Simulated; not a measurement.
The system is SnSe2 (model structure).

The cell holds 3 atoms: 1 Sn and 2 Se. Cell: a = 3.869 Å, b = 3.869 Å, c = 18.190 Å, α = 90.0°, β = 90.0°, γ = 120.0°. All Ti replaced by Sn in a single layer of TiSe2. Vacuum lies along c.

```
Sn Se
1.0
     3.86935    0.00000    0.00000
    -1.93468    3.35096    0.00000
     0.00000    0.00000   18.19000
Sn Se
1 2
Direct
  0.33333 0.66667 0.50000
  0.00000 0.00000 0.58775
  0.66667 0.33333 0.41225
```

Level of theory: DFT, PBE, plane-wave PAW, default files, scalar-relativistic, independent-particle optical response without local fields. Settings: response mesh 15×15×1, line width 0.1 eV, scissors 0.5 eV, cutoff 420 eV, fixed occupations, geometry relaxed. Values taken over the cell's volume include its vacuum. Excitons and phonon-assisted transitions are missing, and so are local fields.

Q: Give the absorbance of the free sheet against photon energy at this level of theory.

Light drives vertical transitions, so the absorption sets in only above the least direct gap, 1.62 eV, apart from the broadening. The most distinct maxima of the absorbance of the free sheet, E ∥ x or y lie at 3.80, 4.95, 6.15, 6.55 and 8.90 eV, the highest at 4.95 eV. It passes 3 % of its top at 1.95 eV.

The absorbance of the free sheet, E ∥ x or y has structure finer than the step of the table below, so its rows give means over 1 eV, whole bins alone (the curve runs from 0 to 20 eV). Peaks (eV: height): 3.8: 24.0, 5.0: 26.1, 6.2: 18.1, 6.5: 18.3, 8.9: 13.8.

The absorbance of the free sheet, E ∥ x or y by photon energy; means over each step:

photon energy (eV), absorbance of the free sheet, E ∥ x or y (%) and a bar:
```
        1        0.0 
        2        1.4 ##
        3        6.9 ###########
        4       16.3 ###########################
        5       18.4 ##############################
        6       14.9 ########################
        7       10.6 #################
        8        5.9 ##########
        9       11.4 ###################
       10        6.8 ###########
       11        5.0 ########
       12        5.2 ########
       13        4.1 #######
       14        3.6 ######
       15        2.8 #####
       16        2.1 ###
       17        1.8 ###
       18        1.7 ###
       19        1.3 ##
```

The run (SCF and optical response, PBE, SnSe2, 3 atoms, k-mesh 8×8×1, cutoff 420 eV, dense mesh 15×15×1) took 36 s on 4 threads of AMD EPYC 7R43 (Zen 3), shared host.

[Logs are printed without paths, hosts, clocks, repeated set-up lines and the standing remarks that a program may print on its own settings, such as how far it seeks lower states.]

[Hosts, paths, dates, database ids (printed as entryN), source tags and the programs' standing remarks are cut or masked in the printed files.]
